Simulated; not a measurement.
# Magnetic state of MnH2O2 (Pyrochroite) from several starts

A self-consistent run ends on one state, which hangs on the start. Several orders of MnH2O2 (Pyrochroite) are therefore started and their energies compared.

Main program and level: unnamed code; PBEsol with U = 4 eV on Mn d; plane-wave spin-polarised DFT, collinear, default PAW files, self-consistent single point.

## (1) Set-up

Symmetry: P-3m1, No. 164, trigonal system. Conventional cell: a = 3.250 Å, b = 3.250 Å, c = 4.480 Å, α = 90.00°, β = 90.00°, γ = 120.00°. Mn has 6 O at 2.13 Å nearest. H has 1 O at 0.99 Å nearest. Nearest to O lie 1 H at 0.99 Å and 3 Mn at 2.13 Å. Farther neighbours and most contacts between anions are not listed.

## (2) Order 1, typed as ferro +

A self-consistent run from these starting moments shows which magnetic state they lead to.

All moments start parallel, the simplest order.

The input, input.yaml:

```yaml
crystal:
  lattice:
    - [3.25, 0.0, 0.0]
    - [-1.625, 2.8145825623, 0.0]
    - [0.0, 0.0, 4.48]
  atoms:
    - { symbol: Mn, position: [0.0, 0.0, 0.0], spin: 4.5 }
    - { symbol: H, position: [0.3333333333, 0.6666666667, 0.446] }
    - { symbol: H, position: [0.6666666667, 0.3333333333, 0.554] }
    - { symbol: O, position: [0.3333333333, 0.6666666667, 0.226] }
    - { symbol: O, position: [0.6666666667, 0.3333333333, 0.774] }
magnetization:
  spin_polarized: true
kpoints:
  mp_grid: { grid: [8, 8, 6] }
hamiltonian:
  xc: pbesol
  hubbard:
    sites: [{ species: Mn, l: d, u_eff: 4.0 }]
    projectors: ortho-atomic
scf:
  occupations: { method: fermi_dirac, width: 0.02 }
checkpoint:
  write: ground.run
  compress: false
  write_wavefunctions: false
  write_every: 100000
```

Launch:

```bash
> dft run input.yaml --threads 8 --pin off --max-ram 15360MiB --backend cpu --events-out ev --progress --plain --runs-dir out
```

Numbers of over 12 decimals in the logs are rounded to 6 here.

Log:

```text
Engine: dft, aarch64-unknown-linux-gnu
Pseudopotentials: kind: paw
Pseudopotential: Mn, paw, valence charge 15, recommended cutoff 420 eV (normal), Mn.paw
Pseudopotential: H, paw, valence charge 1, recommended cutoff 420 eV (normal), H.paw
Pseudopotential: O, paw, valence charge 6, recommended cutoff 420 eV (normal), O.paw
Functional definition: PBEsol
  exchange = pbesol_x
  correlation = pbesol_c
Crystal: 5 atoms, lattice volume = 40.980 Å³
Basis set: ecut = 420 eV, 795 PW (Γ)
Bands: 22, of which v1, the nominal top of the filled ones, is band 15 counted from 1 (14 counted from 0)
Symmetry: 12 space group operations
Space group: P-3m1 (ITA 164), of the structure as read, at distance tolerance 3.4e-5 Å
Magnetic group: BNS 164.85 (UNI 1315), of the structure as read, at distance tolerance 3.4e-5 Å
k-points: 50 of 384
Non-local potential: Mn, projectors of the file, l = 0: 3, l = 1: 2, l = 2: 3, l = 3: 1
Non-local potential: H, projectors of the file, l = 0: 2, l = 1: 1
Non-local potential: O, projectors of the file, l = 0: 2, l = 1: 2, l = 2: 1
PAW form: soft (Blöchl's): semilocal exchange-correlation on the pseudo side does not see the compensation charge
PAW frozen core: Mn, regenerated for the run's functional, and the local potential with it (the file was generated under x = pbe(κ = 0.804, μ = 0.219515), c = pbe(β = 0.066725))
PAW frozen core: O, regenerated for the run's functional, and the local potential with it (the file was generated under x = pbe(κ = 0.804, μ = 0.219515), c = pbe(β = 0.066725))
PAW one-centre angular grid: Mn, 590 points (default); XC on 64 Gauss nodes
PAW one-centre angular grid: H, 110 points (default); XC on 64 Gauss nodes
PAW one-centre angular grid: O, 110 points (default); XC on 64 Gauss nodes
Initial density: superposition of atomic densities (chi_scale 0.1, normalization cell, long waves kept (reshape's long-wave potential 0.10 eV rms))
Starting moments: Σ|m| = 4.5 μB on 1 of 5 sites
Initial wavefunctions: pseudopotential atomic-orbital guess
Functional: x = pbesol(κ = 0.804, μ = 0.123457), c = pbesol(β = 0.046)
SCF iter   1: F=—  HF=-5026.205665 eV  |F-HF|=—  |Δ(HF+E_count)|=         —  Δρ=1.19e-1 (↑1.19e-1 ↓1.15e-1)  dr2=2.33e1  dr2_m=2.23e-1  M=4.813 μB ∫|m|=4.813 μB  β_m=1.00  ethr=3.10e-3  ⟨swp⟩=5.0  Hψ=8971  notcnv=0
preconditioner: auto → none  [metal: Δε(μ)=0.012 eV  Ē_g=14.461 eV  σ=0.020 eV  W_gap=0.14  n_scr=8 (ndim 8)  ℏωp=26.6 eV  f_vac=0.000  D(μ)=3.30/eV (n_scr^D=34)  sad-step TF]
SCF iter   2: F=—  HF=-5023.019361 eV  |F-HF|=—  |Δ(HF+E_count)|=    3.19e0  Δρ=8.25e-2 (↑8.25e-2 ↓3.03e-2)  dr2=5.64e0  dr2_m=6.59e-1  M=5.000 μB ∫|m|=5.000 μB  β_m=1.00  ethr=3.10e-3  ⟨swp⟩=3.0  Hψ=5452  notcnv=0  defer=162
SCF iter   3: F=—  HF=-5021.356562 eV  |F-HF|=—  |Δ(HF+E_count)|=    1.66e0  Δρ=2.66e-2 (↑2.66e-2 ↓1.65e-2)  dr2=8.10e-1  dr2_m=3.01e-2  M=5.000 μB ∫|m|=5.000 μB  β_m=1.00  ethr=3.10e-3  ⟨swp⟩=3.4  Hψ=4789  notcnv=0  defer=162
SCF iter   4: F=—  HF=-5021.239582 eV  |F-HF|=—  |Δ(HF+E_count)|=   1.17e-1  Δρ=1.54e-2 (↑1.54e-2 ↓1.01e-2)  dr2=1.17e-1  dr2_m=8.36e-3  M=5.000 μB ∫|m|=5.000 μB  β_m=1.00  ethr=2.79e-3  ⟨swp⟩=2.1  Hψ=3598  notcnv=0  defer=169
SCF iter   5: F=—  HF=-5021.307363 eV  |F-HF|=—  |Δ(HF+E_count)|=   6.78e-2  Δρ=5.56e-3 (↑3.30e-3 ↓5.56e-3)  dr2=1.96e-2  dr2_m=1.25e-3  M=5.000 μB ∫|m|=5.000 μB  β_m=0.30  ethr=4.04e-4  ⟨swp⟩=2.6  Hψ=4041  notcnv=0  defer=169
Mixer restart at iter 5: flushing history
spin-set hold released at iteration 5 (site moments contracting): the magnetisation degrees of freedom join the quasi-Newton model from the next iteration; the mixer history was flushed
SCF iter   6: F=—  HF=-5021.332940 eV  |F-HF|=—  |Δ(HF+E_count)|=   2.56e-2  Δρ=2.69e-3 (↑1.86e-3 ↓2.69e-3)  dr2=2.33e-3  dr2_m=7.85e-4  M=5.000 μB ∫|m|=5.000 μB  β_m=0.53  ethr=6.75e-5  ⟨swp⟩=2.3  Hψ=3526  notcnv=0  defer=169
SCF iter   7: F=—  HF=-5021.362652 eV  |F-HF|=—  |Δ(HF+E_count)|=   2.97e-2  Δρ=2.79e-3 (↑1.98e-3 ↓2.79e-3)  dr2=6.50e-3  dr2_m=2.52e-4  M=5.000 μB ∫|m|=5.000 μB  β_m=0.48  ethr=8.04e-6  ⟨swp⟩=2.5  Hψ=4332  notcnv=0  defer=169
SCF iter   8: F=—  HF=-5021.362791 eV  |F-HF|=—  |Δ(HF+E_count)|=   1.38e-4  Δρ=4.77e-4 (↑4.77e-4 ↓3.65e-4)  dr2=2.56e-5  dr2_m=5.80e-5  M=5.000 μB ∫|m|=5.000 μB  β_m=0.61  ethr=8.04e-6  ⟨swp⟩=2.0  Hψ=3819  notcnv=0  defer=169
SCF iter   9: F=—  HF=-5021.362811 eV  |F-HF|=—  |Δ(HF+E_count)|=   2.00e-5  Δρ=1.86e-4 (↑1.42e-4 ↓1.86e-4)  dr2=4.89e-6  dr2_m=9.47e-6  M=5.000 μB ∫|m|=5.000 μB  β_m=0.68  ethr=8.84e-8  ⟨swp⟩=2.4  Hψ=3242  notcnv=0  defer=169
SCF iter  10: F=—  HF=-5021.362815 eV  |F-HF|=—  |Δ(HF+E_count)|=   4.72e-6  Δρ=7.83e-5 (↑7.83e-5 ↓3.13e-5)  dr2=1.89e-6  dr2_m=8.54e-7  M=5.000 μB ∫|m|=5.000 μB  β_m=0.64  ethr=1.69e-8  ⟨swp⟩=2.0  Hψ=3231  notcnv=0  defer=169
SCF iter  11: F=—  HF=-5021.362815 eV  |F-HF|=—  |Δ(HF+E_count)|=   3.45e-7  Δρ=3.35e-5 (↑2.45e-5 ↓3.35e-5)  dr2=2.27e-7  dr2_m=2.50e-7  M=5.000 μB ∫|m|=5.000 μB  β_m=0.70  ethr=6.53e-9  ⟨swp⟩=2.0  Hψ=3425  notcnv=0  defer=169
SCF iter  12: F=-5021.362815 eV  HF=-5021.362815 eV  |F-HF|=3.12e-9  |Δ(HF+E_count)|=   6.79e-8  Δρ=8.09e-6 (↑5.83e-6 ↓8.09e-6)  dr2=5.96e-9  dr2_m=1.73e-8  M=5.000 μB ∫|m|=5.000 μB  ethr=3.45e-10  ⟨swp⟩=2.5  Hψ=4495  notcnv=0
SCF 1 converged in 12 iterations: F = -5021.362815 eV  dr2 = 5.96e-9
  greatest PAW one-centre occupation: 1.004 electrons in one spin orbital (limit 2), on the Mn atom at site 0 (counted from 0), in its partial waves of l = 1
SCF converged after 12 iterations
Magnetization: 5.0000 μB (17.0000 up, 12.0000 down)
Absolute magnetization: 5.0000 μB (∫|ρ↑−ρ↓|, with the PAW one-centre terms)
Spin contamination: 0.0052 ħ² per cell (⟨S²⟩ above its minimum at these occupations)
Per-site moments (μB) at R_I (Å): [(4.185982, 0.879501), (0.00421777, 0.406560), (0.00421777, 0.406560), (0.032996, 0.406560), (0.032996, 0.406560)]
Free energy (F): -5021.362815 eV
Harris-Foulkes:  -5021.362815 eV  (|F-HF|=3.12e-9)
Internal energy: -5021.362815 eV  (E = F + TS)
E sigma→0 (E₀):  -5021.362815 eV
Fermi energy:    8.509622 eV
--- Per-component energies (eV) ---
  E_band       = -365.918797
  E_kinetic    = 677.922008
  E_local      = -3327.050488  (includes V_loc(G=0)·N_el)
  E_nonlocal   = 357.711953
  E_hartree    = 1334.201986
  E_xc         = -272.848882
  E_vxc        = -350.572653  (∫ρ·V_xc dr)
  E_hubbard    = 0.567975  (on-site DFT+U / exact-exchange correction)
  E_vhub       = -9.386296  (the Hubbard potential's part of the band-sum identity)
  E_paw        = -1585.023745  (= ΣΔE_a)
  E_vpaw       = -382.944826  (= ΣTr[D̂ρ^β])
  E_aug_tail   = 0.002645  (compensation charges beyond the density's cutoff)
  E_ewald      = -2207.086494
  E_core_change = 0.240226  (= ΣΔE_core)
  E_smearing   = -0.000000  (= −TS)
  E_closure    = 0.000000  (closes the sum)
  Σ components = -5021.362815   (vs F -5021.362815, Δ=0.00e0)
Occupation matrices written to <dir>
```

Run time: 1.1 s. Hardware: 8 threads of Arm Neoverse V2, shared host; peak memory 0.38 GiB.

In the SCF lines HF is the Harris–Foulkes energy and dr2 the Hartree energy of the density residual, in eV; the loop may stop once dr2 is under the threshold and the program's other checks hold. Hψ counts applications of the Hamiltonian.

Site moment by atom:

```tsv
atom	site moment (μB)
Mn1	4.19
H2	0.00
H3	0.00
O4	0.03
O5	0.03
```

The run ends ferromagnetic, with moments up to 4.19 μB.

## (3) Order 2, typed as antiferro q=(0,1/2,0) +−

Wavevectors q are in fractions of the reciprocal vectors of the first cell as typed.

Opposed moments come next; the k mesh has the same density, so that energies compare.

The shells start from the occupation matrices of the lowest run so far, in the hope that the orders share one orbital state.

This order needs a doubled cell of 10 atoms.

The input, input.yaml:

```yaml
crystal:
  lattice:
    - [3.25, 0.0, 0.0]
    - [-3.25, 5.6291651246, 0.0]
    - [0.0, 0.0, 4.48]
  atoms:
    - { symbol: Mn, position: [0.0, 0.0, 0.0], spin: 4.5 }
    - { symbol: Mn, position: [0.0, 0.5, 0.0], spin: -4.5 }
    - { symbol: H, position: [0.3333333333, 0.3333333334, 0.446] }
    - { symbol: H, position: [0.3333333333, 0.8333333333, 0.446] }
    - { symbol: H, position: [0.6666666667, 0.1666666666, 0.554] }
    - { symbol: H, position: [0.6666666667, 0.6666666666, 0.554] }
    - { symbol: O, position: [0.3333333333, 0.3333333334, 0.226] }
    - { symbol: O, position: [0.3333333333, 0.8333333333, 0.226] }
    - { symbol: O, position: [0.6666666667, 0.1666666666, 0.774] }
    - { symbol: O, position: [0.6666666667, 0.6666666666, 0.774] }
magnetization:
  spin_polarized: true
kpoints:
  mp_grid: { grid: [8, 4, 6] }
hamiltonian:
  xc: pbesol
  hubbard:
    occupation_matrices:
      a0_more:
        matrix:
          - [0.9951, 0.0, 0.0, 0.0, 0.0]
          - [0.0, 0.996, 0.0, 0.0, -0.0026]
          - [0.0, 0.0, 0.996, -0.0026, 0.0]
          - [0.0, 0.0, -0.0026, 0.9945, 0.0]
          - [0.0, -0.0026, 0.0, 0.0, 0.9945]
      a0_less:
        matrix:
          - [0.015, 0.0, 0.0, 0.0, 0.0]
          - [0.0, 0.0749, 0.0, 0.0, 0.039]
          - [0.0, 0.0, 0.0749, 0.039, 0.0]
          - [0.0, 0.0, 0.039, 0.0601, 0.0]
          - [0.0, 0.039, 0.0, 0.0, 0.0601]
    sites:
      - { site: 0, l: d, u_eff: 4.0, starting_ns: [{ spin: up, occupation_matrix: a0_more }, { spin: down, occupation_matrix: a0_less }] }
      - { site: 1, l: d, u_eff: 4.0, starting_ns: [{ spin: up, occupation_matrix: a0_less }, { spin: down, occupation_matrix: a0_more }] }
    projectors: ortho-atomic
scf:
  occupations: { method: fermi_dirac, width: 0.02 }
  lower_state_search: "off"
checkpoint:
  write: ground.run
  compress: false
  write_wavefunctions: false
  write_every: 100000
```

Log:

```text
[...]
Crystal: 10 atoms, lattice volume = 81.961 Å³
Basis set: ecut = 420 eV, 1607 PW (Γ)
Bands: 44, of which v1, the nominal top of the filled ones, is band 29 counted from 1 (28 counted from 0)
Symmetry: 4 space group operations
[...]
k-points: 66 of 192
[...]
Starting moments: Σ|m| = 9 μB on 2 of 10 sites
Starting magnetic order: antiferromagnet; a translation exchanges its spin sublattices: spin-degenerate at every k-point
[...]
the translation (0, 0.5, 0) carries every atom to within crystal.symmetry.tolerance of an atom of its element with the starting moment reversed, but both spin channels are solved: the dense FFT box has an odd point count along it
SCF iter   1: F=—  HF=-10053.030735 eV  |F-HF|=—  |Δ(HF+E_count)|=         —  Δρ=1.21e-1 (↑1.21e-1 ↓1.21e-1)  dr2=5.12e1  dr2_m=1.53e-1  M=-0.000 μB ∫|m|=8.423 μB  β_m=1.00  ethr=3.10e-3  ⟨swp⟩=6.0  Hψ=22221  notcnv=0  defer=25
[...]
spin=Collinear: Resta preconditioning applied to the charge; magnetization (m = ρ↑ − ρ↓) channel mixes plain (no charge-response kernel on spin).
SCF iter   2: F=—  HF=-10044.675819 eV  |F-HF|=—  |Δ(HF+E_count)|=    8.35e0  Δρ=6.10e-2 (↑6.10e-2 ↓6.10e-2)  dr2=6.98e0  dr2_m=1.73e0  M=0.000 μB ∫|m|=9.530 μB  β_m=1.00  ethr=3.10e-3  ⟨swp⟩=3.5  Hψ=13115  notcnv=0  defer=828
[...]
SCF iter  12: F=-10042.741997 eV  HF=-10042.741997 eV  |F-HF|=2.09e-9  |Δ(HF+E_count)|=   3.64e-8  Δρ=3.83e-6 (↑3.77e-6 ↓3.83e-6)  dr2=3.70e-8  dr2_m=1.64e-9  M=0.000 μB ∫|m|=9.654 μB  ethr=1.72e-10  ⟨swp⟩=3.0  Hψ=11470  notcnv=0
SCF 1 converged in 12 iterations: F = -10042.741997 eV  dr2 = 3.70e-8
[...]
SCF converged after 12 iterations
Magnetization: 0.0000 μB (29.0000 up, 29.0000 down)
Absolute magnetization: 9.6556 μB (∫|ρ↑−ρ↓|, with the PAW one-centre terms)
[...]
Per-site moments (μB) at R_I (Å): [(4.177034, 0.879501), (-4.177034, 0.879501), (-0.00111635, 0.406560), (0.00111633, 0.406560), (0.00111633, 0.406560), (-0.00111635, 0.406560), (-0.00894478, 0.406560), (0.00894487, 0.406560), (0.00894487, 0.406560), (-0.00894478, 0.406560)]
Free energy (F): -10042.741997 eV
[...]
Internal energy: -10042.741997 eV  (E = F + TS)
E sigma→0 (E₀):  -10042.741997 eV
Fermi energy:    8.523936 eV
[...]
--- Specified on-site occupations, and those of the state reported ---
  electrons in the specified blocks: 10.5222 specified, 10.5274 found
  site 0 (l=d) ↓: largest change of an orbital's occupation 0.0032; electrons 0.2850 specified, 0.2900 found; spectral distance 0.0027
  site 1 (l=d) ↑: largest change of an orbital's occupation 0.0032; electrons 0.2850 specified, 0.2900 found; spectral distance 0.0027
[...]
Occupation matrices written to <dir>
```

The job ended after 3.6 s (8 threads; peak memory 0.75 GiB; 27 s of CPU time).

Site moment by atom:

```tsv
atom	site moment (μB)
Mn1	4.18
Mn2	-4.18
H3	0.00
H4	0.00
H5	0.00
H6	0.00
O7	-0.01
O8	0.01
O9	0.01
O10	-0.01
```

The run ends antiferromagnetic, with moments up to 4.18 μB, 1.64 meV an atom below the first run in free energy.

## (4) Order 3, typed as antiferro q=(0,1/2,1/2) +−

The density is converged from the given moments; the state reached depends on that start.

To compare like with like, the orbital state of the lowest run so far is carried over.

This order needs a doubled cell of 10 atoms.

This run holds the same structure in another cell (c 4.480 → 5.535 Å, α 90.0 → 54.0°, β 90.0 → 107.1°).

The input, input.yaml:

```yaml
crystal:
  lattice:
    - [3.25, 0.0, 0.0]
    - [-3.25, 5.6291651246, 0.0]
    - [-1.625, 2.8145825623, 4.48]
  atoms:
    - { symbol: Mn, position: [0.0, 0.0, 0.0], spin: 4.5 }
    - { symbol: Mn, position: [0.0, 0.5, 0.0], spin: -4.5 }
    - { symbol: H, position: [0.3333333333, 0.1103333333, 0.446] }
    - { symbol: H, position: [0.3333333333, 0.6103333333, 0.446] }
    - { symbol: H, position: [0.6666666667, 0.8896666666, 0.554] }
    - { symbol: H, position: [0.6666666667, 0.3896666666, 0.554] }
    - { symbol: O, position: [0.3333333333, 0.2203333334, 0.226] }
    - { symbol: O, position: [0.3333333333, 0.7203333333, 0.226] }
    - { symbol: O, position: [0.6666666667, 0.7796666666, 0.774] }
    - { symbol: O, position: [0.6666666667, 0.2796666666, 0.774] }
magnetization:
  spin_polarized: true
kpoints:
  mp_grid: { grid: [10, 5, 10] }
hamiltonian:
  xc: pbesol
  hubbard:
    occupation_matrices:
      a0_more:
        matrix:
          - [0.9947, 0.0, 0.0004, 0.0, 0.0]
          - [0.0, 0.9947, 0.0, 0.0, -0.0023]
          - [0.0004, 0.0, 0.9956, -0.0024, 0.0]
          - [0.0, 0.0, -0.0024, 0.9944, 0.0]
          - [0.0, -0.0023, 0.0, 0.0, 0.9943]
      a0_less:
        matrix:
          - [0.016, 0.0, -0.0009, -0.0002, 0.0]
          - [0.0, 0.078, 0.0, 0.0, 0.0385]
          - [-0.0009, 0.0, 0.0752, 0.0388, 0.0]
          - [-0.0002, 0.0, 0.0388, 0.0604, 0.0]
          - [0.0, 0.0385, 0.0, 0.0, 0.0604]
    sites:
      - { site: 0, l: d, u_eff: 4.0, starting_ns: [{ spin: up, occupation_matrix: a0_more }, { spin: down, occupation_matrix: a0_less }] }
      - { site: 1, l: d, u_eff: 4.0, starting_ns: [{ spin: up, occupation_matrix: a0_less }, { spin: down, occupation_matrix: a0_more }] }
    projectors: ortho-atomic
scf:
  occupations: { method: fermi_dirac, width: 0.02 }
  lower_state_search: "off"
checkpoint:
  write: ground.run
  compress: false
  write_wavefunctions: false
  write_every: 100000
```

Log:

```text
[...]
Crystal: 10 atoms, lattice volume = 81.961 Å³
Basis set: ecut = 420 eV, 1583 PW (Γ)
Bands: 44, of which v1, the nominal top of the filled ones, is band 29 counted from 1 (28 counted from 0)
Symmetry: 4 space group operations
[...]
k-points: 141 of 500
[...]
Starting moments: Σ|m| = 9 μB on 2 of 10 sites
[...]
Free energy (F): -10042.741296 eV
[...]
Internal energy: -10042.741296 eV  (E = F + TS)
E sigma→0 (E₀):  -10042.741296 eV
Fermi energy:    8.571105 eV
[...]
--- Specified on-site occupations, and those of the state reported ---
  electrons in the specified blocks: 10.5274 specified, 10.5272 found
[...]
Occupation matrices written to <dir>
[key lines of the parts left out:]
SCF converged after 12 iterations
Magnetization: 0.0000 μB (29.0000 up, 29.0000 down)
```

It took 7.6 s on 8 threads; peak memory 1.1 GiB; 58 s of CPU time.

Site moment by atom:

```tsv
atom	site moment (μB)
Mn1	4.18
Mn2	-4.18
H3	0.00
H4	0.00
H5	0.00
H6	0.00
O7	-0.01
O8	0.01
O9	-0.01
O10	0.01
```

The run ends antiferromagnetic, with moments up to 4.18 μB, 1.57 meV an atom below the first run in free energy.

(Part 1 of 2 ends here.)

[Logs and program files are shortened in this print: banners, set-up blocks, solver, clock and traceback lines can be left out without a mark of their own.]

[Logs are printed without paths, hosts, clocks, repeated set-up lines and the standing remarks that a program may print on its own settings, such as how far it seeks lower states.]

[Hosts, paths, dates, database ids (printed as entryN), source tags and the programs' standing remarks are cut or masked in the printed files.]

[Where a cell is said to come from a database of computed structures, the database is the Materials Project.]
